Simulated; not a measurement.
# A test for a periodic distortion in a T-NbTe2 monolayer in a cell of 2 units, part 2 of 4

Does a charge-density wave form in a T-NbTe2 monolayer in a cell of 2 units, and how would photoemission show it? Spin–orbit coupling is left out of the bands unless a step names it.

DFT, PBE, plane-wave PAW, default files, scalar-relativistic (the session's first sound run).

So far, work function, upper face (eV): step 2 (the plain sheet) 4.62.

### 3. Relaxation

System of this step: NbTe2. The cell holds 6 atoms: 4 Te and 2 Nb. Its edges and angles: a = 6.444 Å, b = 3.720 Å, c = 18.637 Å, α = 90.0°, β = 90.0°, γ = 90.0°. It derives from NbTe2. How the cell was made: rattled sheet; phase: T; cells: 2; start displacement (Å): 0.12. Regions: L1, 2 atoms (2 Te); L2, 2 atoms (2 Nb); L3, 2 atoms (2 Te). Vacuum lies along c.

Random displacements break the small cell's symmetry, so a distortion can grow if it lowers the energy.

The input, input.yaml:

```yaml
crystal:
  lattice:
    - [5.580696118, 3.222016407, 0.0]
    - [-1.86023204, 3.222016407, 0.0]
    - [0.0, 0.0, 18.6365772019]
  atoms:
    - { symbol: Te, position: [0.67087467, 0.01781559, 0.60264431] }
    - { symbol: Te, position: [0.18622258, 0.51903929, 0.58797528] }
    - { symbol: Nb, position: [0.01428189, 0.01824379, 0.5010891] }
    - { symbol: Nb, position: [0.5061568, 0.49772637, 0.49596653] }
    - { symbol: Te, position: [0.85231481, 0.5090963, 0.40919075] }
    - { symbol: Te, position: [0.3274304, 1.0141496, 0.40025517] }
kpoints:
  mp_grid: { grid: [6, 10, 1] }
scf:
  occupations: { method: fermi_dirac, width: 0.02 }
  n_extra_bands: 8
hamiltonian:
  xc: pbe
  pseudopotentials: { kind: paw }
output:
  forces: true
  write_potential: true
  volumetric_format: []
relax:
  f_tol: 0.015
  max_steps: 90
```

Launch:

```sh
dft run input.yaml --threads 4 --pin off --max-ram 12288MiB --backend cpu --events-out ev --progress --plain --runs-dir out
```

Numbers of over 12 decimals in the logs are rounded to 6 here.

Output:

```text
[...]
Crystal: 6 atoms, lattice volume = 446.808 Å³
Basis set: ecut = 420 eV, 8771 PW (Γ), exchange–correlation on 90×50×250 points (8 copies of the dense FFT grid, shifted against one another)
Bands: 53, of which v1, the nominal top of the filled ones, is band 45 counted from 1 (44 counted from 0)
Symmetry: 1 space group operations
[...]
k-points: 32 of 60 (time reversal used)
[...]
SCF iter   1: F=—  HF=-37026.471557 eV  |F-HF|=—  |Δ(HF+E_count)|=         —  Δρ=2.06e-3  dr2=2.44e-2  ethr=1.77e-3  ⟨swp⟩=8.7  Hψ=6817  notcnv=0  defer=1
[...]
SCF iter   6: F=-37026.471242 eV  HF=-37026.471244 eV  |F-HF|=1.34e-6  |Δ(HF+E_count)|=   7.87e-7  Δρ=1.54e-5  dr2=2.43e-6  ethr=6.25e-9  ⟨swp⟩=10.3  Hψ=13647  notcnv=0
SCF 1 converged in 6 iterations: F = -37026.471242 eV  dr2 = 2.43e-6
[...]
relax step   1: F+E_penalty+E_count = -37026.47124218 eV  Δ(F+E_penalty+E_count) = +0.000e0 eV  max|allowed force component| = 1.892e0 eV/Å  Δτ_max = 0.0000 Å  (6 SCF iters, dr2 threshold 5.63e-6 eV, accepted)
[...]
iter 1 solved again at ethr=3.24e-4 eV; its pass at ethr=3.10e-3 eV (dr2=2.91e-1 eV) is discarded
[...]
SCF iter   6: F=-37026.848728 eV  HF=-37026.848761 eV  |F-HF|=3.29e-5  |Δ(HF+E_count)|=   1.49e-6  Δρ=6.57e-5  dr2=4.53e-5  ethr=1.11e-7  ⟨swp⟩=10.9  Hψ=14762  notcnv=0
SCF 2 converged in 6 iterations: F = -37026.848728 eV  dr2 = 4.53e-5
[...]
relax step   2: F+E_penalty+E_count = -37026.84872846 eV  Δ(F+E_penalty+E_count) = -3.775e-1 eV  max|allowed force component| = 3.193e-1 eV/Å  Δτ_max = 0.1955 Å  (6 SCF iters, dr2 threshold 1.00e-4 eV, accepted)
SCF iter   1: F=—  HF=-37026.870957 eV  |F-HF|=—  |Δ(HF+E_count)|=         —  Δρ=1.87e-3  dr2=1.40e-2  ethr=3.34e-4  ⟨swp⟩=3.7  Hψ=3181  notcnv=0  defer=76
[...]
SCF iter   6: F=-37026.867986 eV  HF=-37026.867987 eV  |F-HF|=6.99e-7  |Δ(HF+E_count)|=   1.81e-6  Δρ=1.29e-5  dr2=1.72e-6  ethr=7.08e-9  ⟨swp⟩=12.0  Hψ=15282  notcnv=0
SCF 3 converged in 6 iterations: F = -37026.867986 eV  dr2 = 1.72e-6
relax step   3: F+E_penalty+E_count = -37026.86798637 eV  Δ(F+E_penalty+E_count) = -1.926e-2 eV  max|allowed force component| = 2.705e-2 eV/Å  Δτ_max = 0.0483 Å  (6 SCF iters, dr2 threshold 6.37e-6 eV, accepted)
SCF iter   1: F=—  HF=-37026.868558 eV  |F-HF|=—  |Δ(HF+E_count)|=         —  Δρ=1.49e-4  dr2=1.37e-4  ethr=1.89e-6  ⟨swp⟩=2.4  Hψ=2960  notcnv=0  defer=76
[...]
SCF iter   6: F=-37026.868239 eV  HF=-37026.868239 eV  |F-HF|=8.88e-9  |Δ(HF+E_count)|=   3.14e-8  Δρ=2.15e-6  dr2=5.56e-8  ethr=1.11e-10  ⟨swp⟩=8.4  Hψ=11439  notcnv=0
SCF 4 converged in 6 iterations: F = -37026.868239 eV  dr2 = 5.56e-8
relax step   4: F+E_penalty+E_count = -37026.86823888 eV  Δ(F+E_penalty+E_count) = -2.525e-4 eV  max|allowed force component| = 2.697e-3 eV/Å  Δτ_max = 0.0058 Å  (6 SCF iters, accepted)
NSCF: frozen V_eff on 32 k-points
the band table was solved once a step of the walk had ended and its energy, with any forces and stress, was formed, with the checks that follow a solve (9744 applications of the Hamiltonian). They found nothing against the state; the energy, forces and stress were not computed again (output.eigenvalues in the input reference)
[...]
SCF converged after 6 iterations
Free energy (F): -37026.868239 eV
[...]
Internal energy: -37026.855984 eV  (E = F + TS)
E sigma→0 (E₀):  -37026.862111 eV
Entropy (-TS):   -0.012255 eV (-2.042 meV/atom)
Fermi energy:    1.213904 eV
[...]
--- Forces (eV/Å), atoms counted from 1 ---
  atom   1  Te     0.00161597    -0.00176088    -0.00151302
  atom   2  Te    -0.00146226    -0.00234708    -0.00125493
  atom   3  Nb    -0.00048469    -0.00041355     0.00052656
  atom   4  Nb    -0.00053039     0.00049909    -0.00080204
  atom   5  Te     0.00074333     0.00269657     0.00126171
  atom   6  Te     0.00011848     0.00132622     0.00178350
  max |Σ_I F_I| component: 1.79e-6 eV/Å
--- Band table (eV; the first three rows and the last of 32) ---
  k-point 0: bands = [... 41 lower, 0.3624, 0.5886, 1.1634, 1.3047, 1.3118, 2.2077, 2.2137, 2.6433, ... 4 higher]
  k-point 1: bands = [... 41 lower, -0.2768, 0.7928, 0.9811, 1.1181, 1.2086, 2.2218, 2.4110, 2.6516, ... 4 higher]
  k-point 2: bands = [... 41 lower, -0.1862, -0.1816, 0.4954, 1.2153, 1.6213, 2.3961, 2.4374, 2.6383, ... 4 higher]
  k-point 31: bands = [... 41 lower, -0.7010, 0.3637, 0.3643, 0.5871, 0.5871, 2.6451, 2.6453, 3.1413, ... 4 higher]
--- Relaxed structure (4 steps of the walk, 4 accepted, 0 SCFs on fresh bases) ---
  F+E_penalty+E_count = -37026.86823888 eV   max|allowed force component| = 2.697e-3 eV/Å
  atoms:
    - { symbol: Te, position: [0.676717, 0.012806, 0.597782] }
    - { symbol: Te, position: [0.176764, 0.512748, 0.597781] }
    - { symbol: Nb, position: [0.00956122, 0.012685, 0.499518] }
    - { symbol: Nb, position: [0.509548, 0.512654, 0.499523] }
    - { symbol: Te, position: [0.842333, 0.512564, 0.401261] }
    - { symbol: Te, position: [0.342359, 1.012614, 0.401257] }
```

Run time: 67 s. Hardware: 4 threads of Arm Neoverse V1, shared host; peak memory 1.1 GiB.

The steps of the relaxation:

```
step  energy less that of the first step (eV)  largest force component (eV/Å)
   1                                   0.0000                          1.8917
   2                                  -0.3775                          0.3193
   3                                  -0.3967                          0.0271
   4                                  -0.3970                          0.0027
```

The atoms that moved most (Å):

```csv
atom,dx,dy,dz,length
Te2,-0.041,-0.051,0.183,0.194
Te5,-0.062,-0.021,-0.148,0.162
Te1,0.042,0.003,-0.091,0.100
Te6,0.086,0.043,0.019,0.098
Nb4,-0.009,0.059,0.066,0.089
Nb3,-0.016,-0.033,-0.029,0.047
```

Final coordinates:

```xyz
6
Lattice="5.5807 3.2220 0.0000 -1.8602 3.2220 0.0000 0.0000 0.0000 18.6366" Properties=species:S:1:pos:R:3
Te    3.7527    2.2217   11.1406
Te    0.0326    2.2216   11.1406
Nb    0.0298    0.0717    9.3093
Nb    1.8900    3.2936    9.3094
Te    3.7473    4.3655    7.4781
Te    0.0269    4.3657    7.4781
```

This step gave:

| Quantity | Value |
| --- | --- |
| free energy | -37026.8682 eV |
| energy at zero smearing | -37026.8621 eV |
| smearing term TS | 0.01225 eV |
| Fermi energy | 1.214 eV |
| symmetry operations | 1 |
| work function, upper face | 4.633 eV |
| work function, lower face | 4.633 eV |

The relaxation ends 66 meV an atom lower, with a largest force component of 0.0027 eV/Å.

[end of part 2 of 4]

[Logs are printed without paths, hosts, clocks, repeated set-up lines and the standing remarks that a program may print on its own settings, such as how far it seeks lower states.]

[Hosts, paths, dates, database ids (printed as entryN), source tags and the programs' standing remarks are cut or masked in the printed files.]

[Maps of the electrostatic potential energy from the program leave out the sawtooth potential of an applied field or a dipole correction, so their vacuum need not be flat; work functions include it.]
